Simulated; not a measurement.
# The vacancy V_N in GaN (F-43m) at charge +3

How does the lattice of GaN (F-43m) respond to V_N at charge +3, and which states lie at the filling edge? The model is a cell of 36 host atoms with 1 N taken out.

Program: an electronic-structure code. Level of theory: plane-wave PAW DFT, r2SCAN; relaxation and single points of a defect supercell at fixed charge in a uniform background. Results are calculated unless marked as measured.

## 1. The structure

The cell holds 35 atoms: 18 Ga and 17 N. Cell: a = 6.361 Å, b = 9.542 Å, c = 9.542 Å, α = 60.0°, β = 60.0°, γ = 60.0°. It derives from GaN (space group F-43m). Nearest the centre at fractional (0.625, 0.417, 0.417): Ga28 at 1.95 Å, Ga32 at 1.95 Å, Ga9 at 1.95 Å, Ga27 at 1.95 Å, N33 at 3.18 Å, N29 at 3.18 Å, N10 at 3.18 Å, N8 at 3.18 Å. The cell carries charge +3.

As a file:

```xyz
35
Lattice="0.0000 4.4982 4.4982 6.7473 0.0000 6.7473 6.7473 6.7473 0.0000" Properties=species:S:1:pos:R:3 pbc="T T T"
Ga    0.0000    0.0000    0.0000
N     1.1245    1.1245    1.1245
Ga    2.2491    2.2491    0.0000
N     3.3736    3.3736    1.1245
Ga    4.4982    4.4982    0.0000
N     5.6227    5.6227    1.1245
Ga    2.2491    0.0000    2.2491
N     3.3736    1.1245    3.3736
Ga    4.4982    2.2491    2.2491
N     5.6227    3.3736    3.3736
Ga    6.7473    4.4982    2.2491
N     7.8718    5.6227    3.3736
Ga    4.4982    0.0000    4.4982
N     5.6227    1.1245    5.6227
Ga    6.7473    2.2491    4.4982
N     7.8718    3.3736    5.6227
Ga    8.9964    4.4982    4.4982
N    10.1209    5.6227    5.6227
Ga    0.0000    2.2491    2.2491
N     1.1245    3.3736    3.3736
Ga    2.2491    4.4982    2.2491
N     3.3736    5.6227    3.3736
Ga    4.4982    6.7473    2.2491
N     5.6227    7.8718    3.3736
Ga    2.2491    2.2491    4.4982
N     3.3736    3.3736    5.6227
Ga    4.4982    4.4982    4.4982
Ga    6.7473    6.7473    4.4982
N     7.8718    7.8718    5.6227
Ga    4.4982    2.2491    6.7473
N     5.6227    3.3736    7.8718
Ga    6.7473    4.4982    6.7473
N     7.8718    5.6227    7.8718
Ga    8.9964    6.7473    6.7473
N    10.1209    7.8718    7.8718
```

The host's dielectric constants go in as inputs: 6.00 for the electrons alone, 10.56 with the ions, computed on the host (DFPT, PBEsol, on the r2SCAN cell), and a cell off the functional's own equilibrium shifts the ionic part.

The cell's shortest repeat is 6.4 Å.

Spin is on, and the cell's moment is fixed at 2 μB.

## 2. Relaxing the atoms, r2SCAN

Random displacements of about 0.05 Å break the site symmetry at the start, so that the relaxation can reach a distorted minimum if there is one. Forces are taken at one point at (¼, ¼, ¼). The cell holds 3 electrons fewer than the neutral one, with a uniform background that keeps it neutral on the whole. The moment is locked at 2 μB to get this spin state; other moments, where tried, are runs of their own.

The input, qp3_M2.relax/input.yaml:

```yaml
crystal:
  lattice:
    - [0.0, 4.49819389, 4.49819389]
    - [6.74729083, 0.0, 6.74729083]
    - [6.74729083, 6.74729083, 0.0]
  atoms:
    - { symbol: Ga, position: [0.0, 0.0, 0.0] }
    - { symbol: "N", position: [0.125, 0.08333333, 0.08333333] }
    - { symbol: Ga, position: [0.0, 0.0, 0.33333333] }
    - { symbol: "N", position: [0.125, 0.08333333, 0.41666667] }
    - { symbol: Ga, position: [0.0, 0.0, 0.66666667] }
    - { symbol: "N", position: [0.125, 0.08333333, 0.75] }
    - { symbol: Ga, position: [0.0, 0.33333333, 0.0] }
    - { symbol: "N", position: [0.125, 0.41666667, 0.08333333] }
    - { symbol: Ga, position: [0.0, 0.33333333, 0.33333333] }
    - { symbol: "N", position: [0.125, 0.41666667, 0.41666667] }
    - { symbol: Ga, position: [0.0, 0.33333333, 0.66666667] }
    - { symbol: "N", position: [0.125, 0.41666667, 0.75] }
    - { symbol: Ga, position: [0.0, 0.66666667, 0.0] }
    - { symbol: "N", position: [0.125, 0.75, 0.08333333] }
    - { symbol: Ga, position: [0.0, 0.66666667, 0.33333333] }
    - { symbol: "N", position: [0.125, 0.75, 0.41666667] }
    - { symbol: Ga, position: [0.0, 0.66666667, 0.66666667] }
    - { symbol: "N", position: [0.125, 0.75, 0.75] }
    - { symbol: Ga, position: [0.5, 0.0, 0.0] }
    - { symbol: "N", position: [0.625, 0.08333333, 0.08333333] }
    - { symbol: Ga, position: [0.5, 0.0, 0.33333333] }
    - { symbol: "N", position: [0.625, 0.08333333, 0.41666667] }
    - { symbol: Ga, position: [0.5, 0.0, 0.66666667] }
    - { symbol: "N", position: [0.625, 0.08333333, 0.75] }
    - { symbol: Ga, position: [0.5, 0.33333333, 0.0] }
    - { symbol: "N", position: [0.625, 0.41666667, 0.08333333] }
    - { symbol: Ga, position: [0.5, 0.33333333, 0.33333333] }
    - { symbol: Ga, position: [0.5, 0.33333333, 0.66666667] }
    - { symbol: "N", position: [0.625, 0.41666667, 0.75] }
    - { symbol: Ga, position: [0.5, 0.66666667, 0.0] }
    - { symbol: "N", position: [0.625, 0.75, 0.08333333] }
    - { symbol: Ga, position: [0.5, 0.66666667, 0.33333333] }
    - { symbol: "N", position: [0.625, 0.75, 0.41666667] }
    - { symbol: Ga, position: [0.5, 0.66666667, 0.66666667] }
    - { symbol: "N", position: [0.625, 0.75, 0.75] }
  host:
    repeats: [2, 3, 3]
    atoms:
      - { symbol: Ga, position: [0.0, 0.0, 0.0] }
      - { symbol: "N", position: [0.25, 0.25, 0.25] }
total_charge: 3
basis:
  ecutwfc: 500
  xc_grid: 2
hamiltonian:
  xc: r2scan
  pseudopotentials: { kind: paw, paw: { folder: soft_1 } }
kpoints:
  mp_grid: { grid: [1, 1, 1], shift: [0.25, 0.25, 0.25] }
magnetization:
  spin_polarized: true
  initial_magnetization: 2
  spin_locking: { lock_magnetization: hard }
scf:
  occupations: { method: fixed }
  max_iter: 100
output:
  forces: true
  charged_corrections:
    epsilon: 6.0
    static_epsilon: 10.56
    defect_position: [0.625, 0.416667, 0.416667]
relax:
  f_tol: 0.02
  max_steps: 80
  random_displacement: { amplitude: 0.05, seed: 2856 }
checkpoint:
  write: "../qp3_M2.relax.run"
  compress: false
  write_wavefunctions: true
  write_every: 100000
```

Command:

```sh
> dft run input.yaml --threads 4 --pin off --max-ram 7536MiB --backend cpu --events-out ev --progress --plain --runs-dir out
```

Numbers of over 12 decimals in the logs are rounded to 6 here.

Output:

```text
[... repeated set-up lines and file paths are left out, and long positions are rounded to six places ...]
Warning: This run holds its total moment fixed (magnetization.spin_locking.lock_magnetization: hard) and mixes its density by anderson or broyden (scf.mixing.algorithm, typed or taken by auto). [...]
Engine: dft, aarch64-unknown-linux-gnu
Pseudopotentials: kind: paw
Pseudopotential: Ga, paw, valence charge 13, recommended cutoff 500 eV (meta_gga), soft_1/Ga.paw
Pseudopotential: N, paw, valence charge 5, recommended cutoff 500 eV (meta_gga), soft_1/N.paw
Functional definition: r2SCAN
  parameter k0 = 0.174
  parameter k1 = 0.065
  parameter a1 = 4.9479
  exchange = r2scan_x(k0 = k0, k1 = k1, a1 = a1)
  correlation = r2scan_c
Crystal: 35 atoms, lattice volume = 409.569 Å³
Basis set: ecut = 500 eV, 10411 PW (Γ), exchange–correlation on 96×144×144 points (8 copies of the dense FFT grid, shifted against one another)
Bands: 194, of which v1, the nominal top of the filled ones, is band 158 counted from 1 (157 counted from 0)
Symmetry: 1 space group operations
k-points: 1
Non-local potential: Ga, projectors of the file, l = 0: 2, l = 1: 2, l = 2: 3, l = 3: 1
Non-local potential: N, projectors of the file, l = 0: 2, l = 1: 2, l = 2: 1
PAW form: soft (Blöchl's): semilocal exchange-correlation on the pseudo side does not see the compensation charge
PAW frozen core: Ga, regenerated for the run's functional (the file was generated under x = pbe(κ = 0.804, μ = 0.219515), c = pbe(β = 0.066725))
PAW frozen core: N, regenerated for the run's functional (the file was generated under x = pbe(κ = 0.804, μ = 0.219515), c = pbe(β = 0.066725))
PAW one-centre angular grid: Ga, 590 points (default); XC on 160 Gauss nodes
PAW one-centre angular grid: N, 302 points (default); XC on 160 Gauss nodes
Initial density: superposition of atomic densities (chi_scale 0.1, normalization cell, long waves kept (reshape's long-wave potential 0.24 eV rms))
Starting moments: Σ|m| = 2 μB on 35 of 35 sites
Initial wavefunctions: pseudopotential atomic-orbital guess
Functional: x = r2scan, c = r2scan; τ floored in thin density (d = 2e-4 eV/Å³)
SCF iter   1: F=—  HF=-74830.215556 eV  |F-HF|=—  |Δ(HF+E_count)|=         —  Δρ=7.40e-2 (↑6.75e-2 ↓7.40e-2)  dr2=5.53e1  dr2_τ=1.11e0  dr2_m=1.75e-1  M=2.000 μB ∫|m|=2.050 μB  β_m=1.20  ethr=3.10e-3  ⟨swp⟩=4.0  Hψ=1006  notcnv=0  defer=62
preconditioner: auto → Resta (q_TF=auto, 2.613 Å⁻¹)  ε∞=4.2  [insulator: Δε(μ)=0.178 eV  Ē_g=18.244 eV  n_scr=120 (ndim 8)  ℏωp=32.6 eV  f_vac=0.000  ε∞_Penn≈4.2]
spin=Collinear: Resta preconditioning applied to the charge; magnetization (m = ρ↑ − ρ↓) channel mixes plain (no charge-response kernel on spin).
SCF iter   2: F=—  HF=-74818.728365 eV  |F-HF|=—  |Δ(HF+E_count)|=    1.15e1  Δρ=4.55e-2 (↑4.55e-2 ↓4.34e-2)  dr2=2.02e1  dr2_τ=6.71e-2  dr2_m=6.71e-3  M=2.000 μB ∫|m|=2.273 μB  β_m=1.20  ethr=3.10e-3  ⟨swp⟩=2.0  Hψ=743  notcnv=0  defer=66  κ⁻¹=1.0e0(r=1)
SCF iter   3: F=—  HF=-74815.263843 eV  |F-HF|=—  |Δ(HF+E_count)|=    3.46e0  Δρ=1.96e-2 (↑1.63e-2 ↓1.96e-2)  dr2=3.47e0  dr2_τ=2.00e-2  dr2_m=7.85e-2  M=2.000 μB ∫|m|=2.389 μB  β_m=1.20  ethr=3.10e-3  ⟨swp⟩=2.5  Hψ=695  notcnv=0  defer=66  κ⁻¹=8.2e-2(r=2)
SCF iter   4: F=—  HF=-74815.024059 eV  |F-HF|=—  |Δ(HF+E_count)|=   2.40e-1  Δρ=1.18e-2 (↑1.18e-2 ↓1.18e-2)  dr2=1.76e0  dr2_τ=8.86e-3  dr2_m=1.79e-3  M=2.000 μB ∫|m|=2.426 μB  β_m=1.20  ethr=1.10e-3  ⟨swp⟩=2.0  Hψ=433  notcnv=0  defer=67  κ⁻¹=1.6e-2(r=3)
SCF iter   5: F=—  HF=-74814.723541 eV  |F-HF|=—  |Δ(HF+E_count)|=   3.01e-1  Δρ=3.84e-3 (↑3.84e-3 ↓3.51e-3)  dr2=2.04e-1  dr2_τ=1.37e-3  dr2_m=4.28e-3  M=2.000 μB ∫|m|=2.473 μB  β_m=1.20  ethr=5.55e-4  ⟨swp⟩=2.5  Hψ=588  notcnv=0  defer=67  κ⁻¹=3.0e-3(r=4)
SCF iter   6: F=—  HF=-74814.774413 eV  |F-HF|=—  |Δ(HF+E_count)|=   5.09e-2  Δρ=2.67e-3 (↑2.40e-3 ↓2.67e-3)  dr2=7.00e-2  dr2_τ=4.42e-4  dr2_m=6.99e-4  M=2.000 μB ∫|m|=2.430 μB  β_m=1.20  ethr=6.47e-5  ⟨swp⟩=2.5  Hψ=539  notcnv=0  defer=68  κ⁻¹=1.6e-3(r=5)
SCF iter   7: F=—  HF=-74814.802591 eV  |F-HF|=—  |Δ(HF+E_count)|=   2.82e-2  Δρ=1.73e-3 (↑1.73e-3 ↓1.68e-3)  dr2=2.57e-2  dr2_τ=1.10e-4  dr2_m=2.09e-4  M=2.000 μB ∫|m|=2.424 μB  β_m=1.20  ethr=2.21e-5  ⟨swp⟩=2.5  Hψ=588  notcnv=0  defer=68  κ⁻¹=2.7e-4(r=6)
SCF iter   8: F=—  HF=-74814.810938 eV  |F-HF|=—  |Δ(HF+E_count)|=   8.35e-3  Δρ=8.34e-4 (↑7.64e-4 ↓8.34e-4)  dr2=5.37e-3  dr2_τ=4.33e-5  dr2_m=9.52e-5  M=2.000 μB ∫|m|=2.424 μB  β_m=1.20  ethr=8.12e-6  ⟨swp⟩=2.0  Hψ=431  notcnv=0  defer=68  κ⁻¹=1.4e-4(r=7)
SCF iter   9: F=—  HF=-74814.811759 eV  |F-HF|=—  |Δ(HF+E_count)|=   8.22e-4  Δρ=2.91e-4 (↑2.68e-4 ↓2.91e-4)  dr2=8.40e-4  dr2_τ=8.49e-6  dr2_m=3.03e-5  M=2.000 μB ∫|m|=2.422 μB  β_m=1.20  ethr=1.70e-6  ⟨swp⟩=2.5  Hψ=569  notcnv=0  defer=68  κ⁻¹=2.3e-5(r=8)
SCF iter  10: F=—  HF=-74814.812021 eV  |F-HF|=—  |Δ(HF+E_count)|=   2.62e-4  Δρ=1.47e-4 (↑1.47e-4 ↓1.34e-4)  dr2=1.60e-4  dr2_τ=2.19e-6  dr2_m=4.59e-6  M=2.000 μB ∫|m|=2.421 μB  β_m=1.20  ethr=2.66e-7  ⟨swp⟩=2.0  Hψ=509  notcnv=0  defer=68  κ⁻¹=1.5e-5(r=8)
SCF iter  11: F=—  HF=-74814.812237 eV  |F-HF|=—  |Δ(HF+E_count)|=   2.16e-4  Δρ=8.46e-5 (↑7.95e-5 ↓8.46e-5)  dr2=5.05e-5  dr2_τ=5.41e-7  dr2_m=1.63e-6  M=2.000 μB ∫|m|=2.421 μB  β_m=1.20  ethr=5.05e-8  ⟨swp⟩=2.0  Hψ=624  notcnv=0  defer=68  κ⁻¹=1.8e-5(r=8)
SCF iter  12: F=—  HF=-74814.812335 eV  |F-HF|=—  |Δ(HF+E_count)|=   9.81e-5  Δρ=4.38e-5 (↑4.29e-5 ↓4.38e-5)  dr2=1.12e-5  dr2_τ=1.22e-7  dr2_m=1.82e-7  M=2.000 μB ∫|m|=2.421 μB  β_m=1.20  ethr=1.60e-8  ⟨swp⟩=2.0  Hψ=642  notcnv=0  defer=68  κ⁻¹=5.8e-6(r=8)
SCF iter  13: F=-74814.812373 eV  HF=-74814.812364 eV  |F-HF|=9.21e-6  |Δ(HF+E_count)|=   2.93e-5  Δρ=2.86e-5 (↑2.74e-5 ↓2.86e-5)  dr2=5.11e-6  dr2_τ=5.20e-8  dr2_m=2.55e-8  M=2.000 μB ∫|m|=2.421 μB  ethr=3.16e-9  ⟨swp⟩=3.0  Hψ=1028  notcnv=0
SCF 1 converged in 13 iterations: F = -74814.812373 eV  dr2 = 5.11e-6
  greatest PAW one-centre occupation: 0.994 electrons in one spin orbital (limit 2), on the Ga atom at site 2 (counted from 0), in its partial waves of l = 2
relax step   1: F+E_penalty+E_count = -74814.81237347 eV  Δ(F+E_penalty+E_count) = +0.000e0 eV  max|allowed force component| = 1.403e0 eV/Å  Δτ_max = 0.0000 Å  (13 SCF iters, dr2 threshold 1.00e-5 eV, accepted)
[... the SCF cycles and remarks between the steps are left out from here to the last step ...]
relax step   2: F+E_penalty+E_count = -74815.36242868 eV  Δ(F+E_penalty+E_count) = -5.501e-1 eV  max|allowed force component| = 8.424e-1 eV/Å  Δτ_max = 0.0568 Å  (10 SCF iters, dr2 threshold 1.00e-4 eV, accepted)
[...]
SCF iter   1: F=—  HF=-74815.962694 eV  |F-HF|=—  |Δ(HF+E_count)|=         —  Δρ=1.18e-6 (↑1.06e-6 ↓1.18e-6)  dr2=1.51e-8  dr2_τ=1.07e-10  dr2_m=2.56e-10  M=2.000 μB ∫|m|=2.253 μB  β_m=1.20  ethr=4.76e-12  ⟨swp⟩=1.0  Hψ=1084  notcnv=0
SCF iter   2: F=-74815.962694 eV  HF=-74815.962694 eV  |F-HF|=3.97e-8  |Δ(HF+E_count)|=   4.03e-8  Δρ=8.70e-7 (↑8.70e-7 ↓8.67e-7)  dr2=9.25e-9  dr2_τ=4.30e-11  dr2_m=1.72e-11  M=2.000 μB ∫|m|=2.253 μB  ethr=4.76e-12  ⟨swp⟩=3.0  Hψ=973  notcnv=0
SCF 11 converged in 2 iterations: F = -74815.962694 eV  dr2 = 9.25e-9
NSCF: frozen V_eff on 1 k-points
the band table was solved once a step of the walk had ended and its energy, with any forces and stress, was formed, with the checks that follow a solve (1223 applications of the Hamiltonian). They found nothing against the state; [...]
SCF converged after 2 iterations
Stability not checked: this state was not tested for a lower state beside it, because the mixer in use, unlike msr1, does not test its closes by its own steps (another_mixer; see scf.mixing.algorithm and scf.lower_state_search)
Magnetization: 2.0000 μB (159.0000 up, 157.0000 down)
Absolute magnetization: 2.2592 μB (∫|ρ↑−ρ↓|, with the PAW one-centre terms)
Spin contamination: 0.0062 ħ² per cell (⟨S²⟩ above its minimum at these occupations)
Per-site moments (μB) at R_I (Å): [(0.00425409, 0.799851), (0.052158, 0.799612), (0.00296626, 0.797771), [... 32 left out ...]
Free energy (F): -74815.962694 eV
Harris-Foulkes:  -74815.962694 eV  (|F-HF|=3.97e-8)
Internal energy: -74815.962694 eV  (E = F + TS)
E sigma→0 (E₀):  -74815.962694 eV
Fermi energy:    8.972014 (↑ 8.972014, ↓ 8.869602) eV
--- Per-component energies (eV) ---
  E_band       = -376.300023
  E_kinetic    = 4152.697709
  E_local      = -26035.549798  (includes V_loc(G=0)·N_el)
  E_nonlocal   = -996.729659
  E_hartree    = 16431.157490
  E_xc         = -1993.611301
  E_vxc        = -2390.643915  (∫ρ·V_xc dr)
  E_paw        = -38403.918896  (= ΣΔE_a)
  E_vpaw       = -8098.718766  (= ΣTr[D̂ρ^β])
  E_aug_tail   = 0.000349  (compensation charges beyond the density's cutoff)
  E_vtau       = 130.329540  (kinetic-family band-sum trace: ∫τ·v_τ [+ j·A + Jᵃ·Aᵃ] dr)
  E_ewald      = -27957.750811
  E_core_change = -12.257778  (= ΣΔE_core)
  E_smearing   = -0.000000  (= −TS)
  E_closure    = 0.000000  (closes the sum)
  E_deformation_potential = 53.457981  (in the stress; not in F)
  Σ components = -74815.962694   (vs F -74815.962694, Δ=0.00e0)
--- Forces (eV/Å), atoms counted from 1 ---
  atom   1  Ga     0.00559821     0.00103895     0.00056355
  atom   2  N     -0.00795734     0.00120999     0.00052969
  atom   3  Ga     0.00716958     0.00016651    -0.00325464
  atom   4  N     -0.00544996     0.00841241    -0.00083523
  atom   5  Ga    -0.00165849     0.00019422     0.00312929
  atom   6  N     -0.00957777     0.00291042    -0.00005178
  atom   7  Ga     0.00772610    -0.00415607     0.00224419
  atom   8  N     -0.00355959    -0.00031142     0.00666114
  atom   9  Ga     0.00291526     0.00149588     0.00401762
  atom  10  N     -0.00268679    -0.00197540    -0.00145022
  atom  11  Ga     0.00345186    -0.00705877     0.00791975
  atom  12  N     -0.00753562     0.00048704     0.00397398
  atom  13  Ga    -0.00227969     0.00366492     0.00109506
  atom  14  N     -0.00919831     0.00099174     0.00142991
  atom  15  Ga     0.00016253     0.00668466    -0.00717591
  atom  16  N     -0.00947496     0.00609276    -0.00022641
  atom  17  Ga     0.00099586     0.00194115     0.00142247
  atom  18  N     -0.00599161     0.00131210    -0.00131279
  atom  19  Ga     0.00808892    -0.00228772    -0.00082234
  atom  20  N     -0.00439041     0.00106578     0.00123828
  atom  21  Ga     0.01399314    -0.00255910     0.00065890
  atom  22  N     -0.00344841     0.00176899    -0.00394567
  atom  23  Ga     0.00091267    -0.00675841    -0.00376851
  atom  24  N     -0.00342314     0.00038105     0.00293251
  atom  25  Ga     0.01393894    -0.00181937    -0.00208638
  atom  26  N     -0.00271010    -0.00463123     0.00201055
  atom  27  Ga     0.00592102    -0.00238736    -0.00102105
  atom  28  Ga     0.01081974    -0.00004817    -0.00238135
  atom  29  N     -0.00238010    -0.00499248     0.00095106
  atom  30  Ga    -0.00008617    -0.00273983    -0.00650135
  atom  31  N     -0.00404211     0.00367714    -0.00084929
  atom  32  Ga     0.01228848    -0.00324378     0.00052767
  atom  33  N     -0.00455680     0.00121190    -0.00566738
  atom  34  Ga     0.00004608    -0.00125106    -0.00221813
  atom  35  N     -0.00467737     0.00061943    -0.00063044
  max |Σ_I F_I| component: 2.89e-3 eV/Å
--- Charged-cell corrections in eV (Makov–Payne, q = +3.000 e, ε = 10.560) ---
  F (periodic)     = -74815.962694  (uncorrected; the corrections below are reported, never added to it)
  E_corr1          = +2.317141  (monopole, q²α_M/2εL)
  F Makov-Payne    = -74813.645554  (F + E_corr1; no measured alignment; for a localised charge, not one spread in a band: unchecked)
  no potential alignment in this run, which stands beside a crystal: run the host's input off dft write-host-input, and read the two finished runs by dft place-levels (neither reads a slab, a wire or a sheet, whose cell leaves a vacuum)
--- Band table (eV) ---
  k-point 0 ↑: bands = ["-7.5289", "-7.0348", "-6.9441", "-6.8879", [... 186 left out ...] "18.3076", "18.3114", "18.4436", "18.9141"]
  k-point 0 ↓: bands = ["-7.4259", "-6.9303", "-6.8481", "-6.7857", [... 186 left out ...] "18.3745", "18.4054", "18.4906", "19.0368"]
--- Relaxed structure (10 steps of the walk, 9 accepted, 0 SCFs on fresh bases) ---
  F+E_penalty+E_count = -74815.96269424 eV   max|allowed force component| = 1.402e-2 eV/Å
  atoms:
    - { symbol: Ga, position: [-0.001127, 0.002082, 0.001049] }
    - { symbol: N, position: [0.125925, 0.084160, 0.083140] }
    - { symbol: Ga, position: [-2.2984573823231968e-5, 0.001771, 0.331953] }
    - { symbol: N, position: [0.123226, 0.083553, 0.417639] }
    - { symbol: Ga, position: [0.000852, -0.000700, 0.668471] }
    - { symbol: N, position: [0.126566, 0.082944, 0.749811] }
    - { symbol: Ga, position: [-4.081177312459383e-6, 0.332961, 0.000740] }
    - { symbol: N, position: [0.123284, 0.418657, 0.082492] }
    - { symbol: Ga, position: [0.030634, 0.325939, 0.324902] }
    - { symbol: N, position: [0.123833, 0.417757, 0.416715] }
    - { symbol: Ga, position: [-0.000413, 0.332446, 0.668725] }
    - { symbol: N, position: [0.125659, 0.417786, 0.747837] }
    - { symbol: Ga, position: [0.000854, 0.669493, -0.001736] }
    - { symbol: N, position: [0.126559, 0.750851, 0.081905] }
    - { symbol: Ga, position: [-0.000440, 0.669780, 0.331435] }
    - { symbol: N, position: [0.125643, 0.748897, 0.416753] }
    - { symbol: Ga, position: [-0.000481, 0.668398, 0.667366] }
    - { symbol: N, position: [0.125915, 0.750378, 0.749324] }
    - { symbol: Ga, position: [0.500051, 0.001189, 0.000192] }
    - { symbol: N, position: [0.625335, 0.084730, 0.083728] }
    - { symbol: Ga, position: [0.501675, 0.000684, 0.333137] }
    - { symbol: N, position: [0.627663, 0.083906, 0.417599] }
    - { symbol: Ga, position: [0.498802, -0.000701, 0.669109] }
    - { symbol: N, position: [0.627227, 0.083055, 0.749132] }
    - { symbol: Ga, position: [0.501729, 0.334132, -0.000331] }
    - { symbol: N, position: [0.627687, 0.418610, 0.082888] }
    - { symbol: Ga, position: [0.493688, 0.327465, 0.326454] }
    - { symbol: Ga, position: [0.488077, 0.324245, 0.691663] }
    - { symbol: N, position: [0.626367, 0.417796, 0.748552] }
    - { symbol: Ga, position: [0.498786, 0.670133, -0.001725] }
    - { symbol: N, position: [0.627231, 0.750144, 0.082035] }
    - { symbol: Ga, position: [0.488100, 0.692640, 0.323235] }
    - { symbol: N, position: [0.626338, 0.749588, 0.416781] }
    - { symbol: Ga, position: [0.497092, 0.668880, 0.667857] }
    - { symbol: N, position: [0.627323, 0.749700, 0.748666] }
```

The job ended after 3.3 min (4 threads of Arm Neoverse V1, shared host; peak memory 1.6 GiB).

[end of part 1 of 2]

[Logs are printed without paths, hosts, clocks, repeated set-up lines and the standing remarks that a program may print on its own settings, such as how far it seeks lower states.]

[Hosts, paths, dates, database ids (printed as entryN), source tags and the programs' standing remarks are cut or masked in the printed files.]

[A defect's name tells the site on which it was built; relaxed atoms can leave that site.]

[For some hosts the program warned that the k-mesh of the response run may be too coarse for force constants and the static dielectric constant; such warnings are not shown here.]
